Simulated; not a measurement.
## Charge state +1 of Li_i (6-fold void) in BaLiF3 (Pm-3m)

Wanted: the geometry of Li_i (6-fold void) at charge +1 in BaLiF3 (Pm-3m), and the states that it brings. We take a cell of 80 host atoms with 1 Li put in.

Method: plane-wave PAW DFT, PBEsol; relaxation and single points of a defect supercell at fixed charge in a uniform background.

### Step 1. Set-up

The cell holds 81 atoms: 16 Ba, 17 Li and 48 F. Its edges and angles: a = 11.197 Å, b = 11.197 Å, c = 11.197 Å, α = 60.0°, β = 60.0°, γ = 60.0°. It derives from BaLiF3 (space group Pm-3m). Nearest the centre at fractional (0.625, 0.375, 0.625): Li81 at 0.00 Å, F55 at 1.98 Å, F76 at 1.98 Å, F58 at 1.98 Å, Ba71 at 1.98 Å, F77 at 1.98 Å, Ba52 at 1.98 Å, Li14 at 2.80 Å. The cell carries charge +1.

Structure file:

```xyz
81
Lattice="0.0000 7.9172 7.9172 7.9172 0.0000 7.9172 7.9172 7.9172 0.0000" Properties=species:S:1:pos:R:3 pbc="T T T"
Ba    0.0000    0.0000    0.0000
Ba    3.9586    3.9586    3.9586
Li    1.9793    1.9793    1.9793
Li    5.9379    5.9379    5.9379
F     3.9586    1.9793    1.9793
F     0.0000    1.9793    1.9793
F     1.9793    1.9793    0.0000
F     1.9793    1.9793    3.9586
F     1.9793    0.0000    1.9793
F     1.9793    3.9586    1.9793
Ba    3.9586    3.9586    0.0000
Ba    7.9172    7.9172    3.9586
Li    5.9379    5.9379    1.9793
Li    9.8965    9.8965    5.9379
F     7.9172    5.9379    1.9793
F     3.9586    5.9379    1.9793
F     5.9379    5.9379    0.0000
F     5.9379    5.9379    3.9586
F     5.9379    3.9586    1.9793
F     5.9379    7.9172    1.9793
Ba    3.9586    0.0000    3.9586
Ba    7.9172    3.9586    7.9172
Li    5.9379    1.9793    5.9379
Li    9.8965    5.9379    9.8965
F     7.9172    1.9793    5.9379
F     3.9586    1.9793    5.9379
F     5.9379    1.9793    3.9586
F     5.9379    1.9793    7.9172
F     5.9379    0.0000    5.9379
F     5.9379    3.9586    5.9379
Ba    7.9172    3.9586    3.9586
Ba   11.8758    7.9172    7.9172
Li    9.8965    5.9379    5.9379
Li   13.8551    9.8965    9.8965
F    11.8758    5.9379    5.9379
F     7.9172    5.9379    5.9379
F     9.8965    5.9379    3.9586
F     9.8965    5.9379    7.9172
F     9.8965    3.9586    5.9379
F     9.8965    7.9172    5.9379
Ba    0.0000    3.9586    3.9586
Ba    3.9586    7.9172    7.9172
Li    1.9793    5.9379    5.9379
Li    5.9379    9.8965    9.8965
F     3.9586    5.9379    5.9379
F     0.0000    5.9379    5.9379
F     1.9793    5.9379    3.9586
F     1.9793    5.9379    7.9172
F     1.9793    3.9586    5.9379
F     1.9793    7.9172    5.9379
Ba    3.9586    7.9172    3.9586
Ba    7.9172   11.8758    7.9172
Li    5.9379    9.8965    5.9379
Li    9.8965   13.8551    9.8965
F     7.9172    9.8965    5.9379
F     3.9586    9.8965    5.9379
F     5.9379    9.8965    3.9586
F     5.9379    9.8965    7.9172
F     5.9379    7.9172    5.9379
F     5.9379   11.8758    5.9379
Ba    3.9586    3.9586    7.9172
Ba    7.9172    7.9172   11.8758
Li    5.9379    5.9379    9.8965
Li    9.8965    9.8965   13.8551
F     7.9172    5.9379    9.8965
F     3.9586    5.9379    9.8965
F     5.9379    5.9379    7.9172
F     5.9379    5.9379   11.8758
F     5.9379    3.9586    9.8965
F     5.9379    7.9172    9.8965
Ba    7.9172    7.9172    7.9172
Ba   11.8758   11.8758   11.8758
Li    9.8965    9.8965    9.8965
Li   13.8551   13.8551   13.8551
F    11.8758    9.8965    9.8965
F     7.9172    9.8965    9.8965
F     9.8965    9.8965    7.9172
F     9.8965    9.8965   11.8758
F     9.8965    7.9172    9.8965
F     9.8965   11.8758    9.8965
Li    7.9172    9.8965    7.9172
```

Screening for the image-charge correction: ε∞ = 2.69, ε0 = 15.66, from a response run on this crystal (DFPT, PBEsol) at that run's own cell.

The cell's shortest repeat is 11.2 Å.

### Step 2. Geometry, PBEsol

Random displacements of about 0.05 Å break the site symmetry at the start, so that the relaxation can reach a distorted minimum if there is one. Forces are taken at one point at (¼, ¼, ¼). The cell holds 1 electron fewer than the neutral one, with a uniform background that keeps it neutral on the whole.

qp1.relax/input.yaml

```yaml
crystal:
  lattice:
    - [0.0, 3.95861044, 3.95861044]
    - [3.95861044, 0.0, 3.95861044]
    - [3.95861044, 3.95861044, 0.0]
  atoms:
    - { symbol: Ba, position: [0.0, 0.0, 0.0] }
    - { symbol: Ba, position: [0.5, 0.5, 0.5] }
    - { symbol: Li, position: [0.25, 0.25, 0.25] }
    - { symbol: Li, position: [0.75, 0.75, 0.75] }
    - { symbol: F, position: [0.0, 0.5, 0.5] }
    - { symbol: F, position: [0.5, 0.0, 0.0] }
    - { symbol: F, position: [0.0, 0.0, 0.5] }
    - { symbol: F, position: [0.5, 0.5, 0.0] }
    - { symbol: F, position: [0.0, 0.5, 0.0] }
    - { symbol: F, position: [0.5, 0.0, 0.5] }
  supercell: [2, 2, 2]
  defects: [{ interstitial: { symbol: Li, position: [0.625, 0.375, 0.625] } }]
total_charge: 1
basis:
  ecutwfc: 420
  xc_grid: 2
hamiltonian:
  xc: pbesol
kpoints:
  mp_grid: { grid: [1, 1, 1], shift: [0.25, 0.25, 0.25] }
scf:
  occupations: { method: fixed }
  max_iter: 100
output:
  forces: true
  charged_corrections: { epsilon: 2.69, static_epsilon: 15.66 }
relax:
  f_tol: 0.02
  max_steps: 80
  random_displacement: { amplitude: 0.05, seed: 6849 }
checkpoint:
  write: "../qp1.relax.run"
  compress: false
  write_wavefunctions: true
  write_every: 100000
```

Run with:

```bash
> dft run input.yaml --threads 4 --pin off --max-ram 7536MiB --backend cpu --events-out ev --progress --plain --runs-dir out
```

Numbers of over 12 decimals in the logs are rounded to 6 here.

Log:

```text
[... repeated set-up lines and file paths are left out, and long positions are rounded to six places ...]
Engine: dft, x86_64-unknown-linux-gnu
Pseudopotentials: kind: paw
Pseudopotential: Ba, paw, valence charge 10, recommended cutoff 420 eV (normal), Ba.paw
Pseudopotential: Li, paw, valence charge 3, recommended cutoff 420 eV (normal), Li.paw
Pseudopotential: F, paw, valence charge 7, recommended cutoff 420 eV (normal), F.paw
Functional definition: PBEsol
  exchange = pbesol_x
  correlation = pbesol_c
Crystal: 81 atoms, lattice volume = 992.541 Å³
Basis set: ecut = 420 eV, 19579 PW (Γ), exchange–correlation on 150×150×150 points (8 copies of the dense FFT grid, shifted against one another)
Bands: 354, of which v1, the nominal top of the filled ones, is band 273 counted from 1 (272 counted from 0)
Symmetry: 1 space group operations
k-points: 1
Non-local potential: Ba, projectors of the file, l = 0: 3, l = 1: 2, l = 2: 2, l = 3: 2
Non-local potential: Li, projectors of the file, l = 0: 3, l = 1: 2, l = 2: 1
Non-local potential: F, projectors of the file, l = 0: 2, l = 1: 2, l = 2: 1
PAW form: soft (Blöchl's): semilocal exchange-correlation on the pseudo side does not see the compensation charge
PAW frozen core: Ba, regenerated for the run's functional, and the local potential with it (the file was generated under x = pbe(κ = 0.804, μ = 0.219515), c = pbe(β = 0.066725))
PAW frozen core: F, regenerated for the run's functional, and the local potential with it (the file was generated under x = pbe(κ = 0.804, μ = 0.219515), c = pbe(β = 0.066725))
PAW one-centre angular grid: Ba, 194 points (default); XC on 64 Gauss nodes
PAW one-centre angular grid: Li, 110 points (default); XC on 64 Gauss nodes
PAW one-centre angular grid: F, 110 points (default); XC on 64 Gauss nodes
Initial density: superposition of atomic densities (neutral atoms scaled as one to the charged cell's electrons: chi_scale 0, normalization atom), corrected by the library's trained network
Initial wavefunctions: pseudopotential atomic-orbital guess
Functional: x = pbesol(κ = 0.804, μ = 0.123457), c = pbesol(β = 0.046)
SCF iter   1: F=—  HF=-135826.131878 eV  |F-HF|=—  |Δ(HF+E_count)|=         —  Δρ=1.00e-2  dr2=8.07e-1  ethr=1.77e-3  ⟨swp⟩=6.0  Hψ=1162  notcnv=0  defer=79
preconditioner: auto → Resta (q_TF=auto, 2.470 Å⁻¹)  ε∞=3.3  [insulator: Δε(μ)=6.494 eV  Ē_g=17.422 eV  n_scr=258 (ndim 8)  ℏωp=26.7 eV  f_vac=0.000  ε∞_Penn≈3.3]
SCF iter   2: F=—  HF=-135825.913077 eV  |F-HF|=—  |Δ(HF+E_count)|=   2.19e-1  Δρ=2.66e-3  dr2=9.37e-2  ethr=1.48e-4  ⟨swp⟩=4.0  Hψ=604  notcnv=0  defer=79
SCF iter   3: F=—  HF=-135825.894401 eV  |F-HF|=—  |Δ(HF+E_count)|=   1.87e-2  Δρ=1.27e-3  dr2=3.09e-2  ethr=1.72e-5  ⟨swp⟩=4.0  Hψ=557  notcnv=0  defer=79
SCF iter   4: F=—  HF=-135825.887346 eV  |F-HF|=—  |Δ(HF+E_count)|=   7.06e-3  Δρ=3.76e-4  dr2=1.18e-3  ethr=5.65e-6  ⟨swp⟩=5.0  Hψ=541  notcnv=0  defer=79
SCF iter   5: F=—  HF=-135825.888528 eV  |F-HF|=—  |Δ(HF+E_count)|=   1.18e-3  Δρ=2.96e-4  dr2=5.01e-4  ethr=2.16e-7  ⟨swp⟩=2.0  Hψ=629  notcnv=0  defer=79
SCF iter   6: F=—  HF=-135825.888403 eV  |F-HF|=—  |Δ(HF+E_count)|=   1.25e-4  Δρ=4.43e-5  dr2=1.37e-5  ethr=9.17e-8  ⟨swp⟩=2.0  Hψ=518  notcnv=0  defer=79
SCF iter   7: F=-135825.888409 eV  HF=-135825.888409 eV  |F-HF|=1.12e-7  |Δ(HF+E_count)|=   5.81e-6  Δρ=9.05e-6  dr2=5.48e-7  ethr=1.83e-9  ⟨swp⟩=4.0  Hψ=923  notcnv=0
SCF 1 converged in 7 iterations: F = -135825.888409 eV  dr2 = 5.48e-7
  greatest PAW one-centre occupation: 1.001 electrons in one spin orbital (limit 2), on the Li atom at site 80 (counted from 0), in its partial waves of l = 0
relax step   1: F+E_penalty+E_count = -135825.88840891 eV  Δ(F+E_penalty+E_count) = +0.000e0 eV  max|allowed force component| = 9.535e0 eV/Å  Δτ_max = 0.0000 Å  (7 SCF iters, dr2 threshold 1.00e-5 eV, accepted)
[... the SCF cycles and remarks between the steps are left out from here to the last step ...]
relax step   2: F+E_penalty+E_count = -135828.47679538 eV  Δ(F+E_penalty+E_count) = -2.588e0 eV  max|allowed force component| = 4.272e0 eV/Å  Δτ_max = 0.1949 Å  (6 SCF iters, dr2 threshold 1.00e-4 eV, accepted)
relax step   3: F+E_penalty+E_count = -135829.54104004 eV  Δ(F+E_penalty+E_count) = -1.064e0 eV  max|allowed force component| = 1.147e0 eV/Å  Δτ_max = 0.1948 Å  (6 SCF iters, dr2 threshold 1.00e-4 eV, accepted)
relax step   4: F+E_penalty+E_count = -135829.92651660 eV  Δ(F+E_penalty+E_count) = -3.855e-1 eV  max|allowed force component| = 7.573e-2 eV/Å  Δτ_max = 0.1483 Å  (5 SCF iters, dr2 threshold 9.48e-5 eV, accepted)
relax step   5: F+E_penalty+E_count = -135829.93278488 eV  Δ(F+E_penalty+E_count) = -6.268e-3 eV  max|allowed force component| = 3.479e-2 eV/Å  Δτ_max = 0.0205 Å  (7 SCF iters, accepted)
SCF iter   1: F=—  HF=-135829.932644 eV  |F-HF|=—  |Δ(HF+E_count)|=         —  Δρ=2.52e-4  dr2=5.14e-4  ethr=5.86e-7  ⟨swp⟩=5.0  Hψ=700  notcnv=0  defer=79
SCF iter   2: F=—  HF=-135829.932513 eV  |F-HF|=—  |Δ(HF+E_count)|=   1.31e-4  Δρ=1.26e-4  dr2=1.20e-4  ethr=9.41e-8  ⟨swp⟩=2.0  Hψ=365  notcnv=0  defer=79
SCF iter   3: F=—  HF=-135829.932493 eV  |F-HF|=—  |Δ(HF+E_count)|=   1.97e-5  Δρ=2.79e-5  dr2=5.62e-6  ethr=2.19e-8  ⟨swp⟩=3.0  Hψ=451  notcnv=0  defer=77
SCF iter   4: F=—  HF=-135829.933311 eV  |F-HF|=—  |Δ(HF+E_count)|=   8.18e-4  Δρ=1.30e-5  dr2=1.19e-6  ethr=1.03e-9  ⟨swp⟩=2.0  Hψ=550  notcnv=0  defer=77
SCF iter   5: F=—  HF=-135829.933311 eV  |F-HF|=—  |Δ(HF+E_count)|=   1.44e-7  Δρ=4.07e-6  dr2=1.31e-7  ethr=2.18e-10  ⟨swp⟩=2.0  Hψ=421  notcnv=0  defer=77
SCF iter   6: F=-135829.933311 eV  HF=-135829.933311 eV  |F-HF|=1.40e-8  |Δ(HF+E_count)|=   3.81e-9  Δρ=1.84e-6  dr2=2.08e-8  ethr=1.83e-11  ⟨swp⟩=4.0  Hψ=933  notcnv=0
SCF 6 converged in 6 iterations: F = -135829.933311 eV  dr2 = 2.08e-8
relax step   6: F+E_penalty+E_count = -135829.93331078 eV  Δ(F+E_penalty+E_count) = -5.259e-4 eV  max|allowed force component| = 4.990e-3 eV/Å  Δτ_max = 0.0036 Å  (6 SCF iters, accepted)
NSCF: frozen V_eff on 1 k-points
the band table was solved once a step of the walk had ended and its energy, with any forces and stress, was formed, with the checks that follow a solve (1605 applications of the Hamiltonian). They found nothing against the state; [...]
SCF converged after 6 iterations
Free energy (F): -135829.933311 eV
Harris-Foulkes:  -135829.933311 eV  (|F-HF|=1.40e-8)
Internal energy: -135829.933311 eV  (E = F + TS)
E sigma→0 (E₀):  -135829.933311 eV
Fermi energy:    5.103848 eV
--- Per-component energies (eV) ---
  E_band       = -2312.087142
  E_kinetic    = 13035.053025
  E_local      = -30264.698270  (includes V_loc(G=0)·N_el)
  E_nonlocal   = 3910.496672
  E_hartree    = 11147.743242
  E_xc         = -6675.805839
  E_vxc        = -7339.583020  (∫ρ·V_xc dr)
  E_paw        = -91875.357950  (= ΣΔE_a)
  E_vpaw       = -3948.954322  (= ΣTr[D̂ρ^β])
  E_aug_tail   = 0.098533  (compensation charges beyond the density's cutoff)
  E_ewald      = -35111.922900
  E_core_change = 4.460177  (= ΣΔE_core)
  E_smearing   = -0.000000  (= −TS)
  E_closure    = 0.000000  (closes the sum)
  E_deformation_potential = 18.479546  (in the stress; not in F)
  Σ components = -135829.933311   (vs F -135829.933311, Δ=0.00e0)
--- Forces (eV/Å), atoms counted from 1 ---
  atom   1  Ba    -0.00008769     0.00100951    -0.00036709
  atom   2  Ba     0.00030595    -0.00030416     0.00047455
  [... 11 atoms left out ...]
  atom  14  Li     0.00049227    -0.00036296     0.00070785
  [... 29 atoms left out ...]
  atom  44  Li     0.00049410    -0.00047558     0.00047122
  [... 7 atoms left out ...]
  atom  52  Ba    -0.00012236     0.00498999    -0.00025344
  [... 2 atoms left out ...]
  atom  55  F     -0.00045797    -0.00032407    -0.00053537
  [... 2 atoms left out ...]
  atom  58  F     -0.00052656    -0.00044554    -0.00026628
  [... 12 atoms left out ...]
  atom  71  Ba     0.00063195    -0.00297268     0.00062345
  [... 1 atom left out ...]
  atom  73  Li    -0.00005681    -0.00026021    -0.00061495
  [... 2 atoms left out ...]
  atom  76  F     -0.00046323    -0.00006992     0.00028119
  atom  77  F      0.00044083     0.00054837     0.00001535
  [... 3 atoms left out ...]
  atom  81  Li    -0.00024197     0.00029226     0.00014866
  max |Σ_I F_I| component: 3.47e-5 eV/Å
--- Charged-cell corrections in eV (Makov–Payne, q = +1.000 e, ε = 15.660) ---
  F (periodic)     = -135829.933311  (uncorrected; the corrections below are reported, never added to it)
  E_corr1          = +0.133123  (monopole, q²α_M/2εL)
  F Makov-Payne    = -135829.800188  (F + E_corr1; no measured alignment; for a localised charge, not one spread in a band: unchecked)
  no potential alignment in this run, which stands beside a crystal: run the host's input off dft write-host-input, and read the two finished runs by dft place-levels (neither reads a slab, a wire or a sheet, whose cell leaves a vacuum)
--- Band table (eV) ---
  k-point 0: bands = ["-36.7213", "-34.9017", "-34.9008", "-34.9002", [... 346 left out ...] "16.2368", "16.5434", "16.5666", "16.5695"]
--- Relaxed structure (6 steps of the walk, 6 accepted, 0 SCFs on fresh bases) ---
  F+E_penalty+E_count = -135829.93331078 eV   max|allowed force component| = 4.990e-3 eV/Å
  atoms:
    - { symbol: Ba, position: [0.008008, -0.008331, 0.008375] }
    - { symbol: Ba, position: [0.249477, 0.250231, 0.249947] }
    [... 11 atoms left out ...]
    - { symbol: Li, position: [0.377367, 0.374857, 0.872759] }
    [... 29 atoms left out ...]
    - { symbol: Li, position: [0.872292, 0.374854, 0.377838] }
    [... 7 atoms left out ...]
    - { symbol: Ba, position: [0.781114, 0.218633, 0.781510] }
    [... 2 atoms left out ...]
    - { symbol: F, position: [0.508063, 0.257171, 0.742969] }
    [... 2 atoms left out ...]
    - { symbol: F, position: [0.742597, 0.257083, 0.508659] }
    [... 12 atoms left out ...]
    - { symbol: Ba, position: [0.468573, 0.531082, 0.469007] }
    [... 1 atom left out ...]
    - { symbol: Li, position: [0.624695, 0.622514, 0.625129] }
    [... 2 atoms left out ...]
    - { symbol: F, position: [0.741590, 0.492626, 0.507603] }
    - { symbol: F, position: [0.506995, 0.492763, 0.741917] }
    [... 3 atoms left out ...]
    - { symbol: Li, position: [0.624791, 0.374941, 0.625307] }
```

The job ended after 43 s (4 threads of Intel Xeon 6975P-C (Granite Rapids), shared host; peak memory 2.3 GiB; 2.6 min of CPU time).

Step by step:

```tsv
step	energy less that of the first step (eV)	largest force component (eV/Å)
1	0.0000	9.5347
2	-2.5884	4.2718
3	-3.6526	1.1468
4	-4.0381	0.0757
5	-4.0444	0.0348
6	-4.0449	0.0050
```

The atoms that moved most (Å, from the sites as typed, ahead of the random displacement, the mean shift of all atoms taken out):

```tsv
atom	dx	dy	dz	length
Ba71	-0.001	-0.495	0.000	0.495
Ba52	0.000	0.495	0.000	0.495
F48	0.014	0.128	0.000	0.129
F67	-0.014	-0.128	0.000	0.129
Ba22	0.001	-0.129	0.000	0.129
Ba1	-0.001	0.129	0.000	0.129
F15	-0.001	0.127	0.014	0.128
F36	0.001	-0.127	-0.014	0.128
```

The largest force component ends at 0.0050 eV/Å, within the tolerance of 0.02 eV/Å. The energy fell by 4.04 eV, counted from the randomly displaced start.

Neighbours of Li81 at the end:

```tsv
atom	distance (Å)
F77	1.856
F76	1.856
F55	1.857
F58	1.857
Ba71	2.474
Ba52	2.474
Li73	2.770
Li14	2.770
Li44	2.771
Li53	2.771
```

[end of part 1 of 2]

[Logs are printed without paths, hosts, clocks, repeated set-up lines and the standing remarks that a program may print on its own settings, such as how far it seeks lower states.]

[Hosts, paths, dates, database ids (printed as entryN), source tags and the programs' standing remarks are cut or masked in the printed files.]

[A defect's name tells the site on which it was built; relaxed atoms can leave that site.]

[For some hosts the program warned that the k-mesh of the response run may be too coarse for force constants and the static dielectric constant; such warnings are not shown here.]
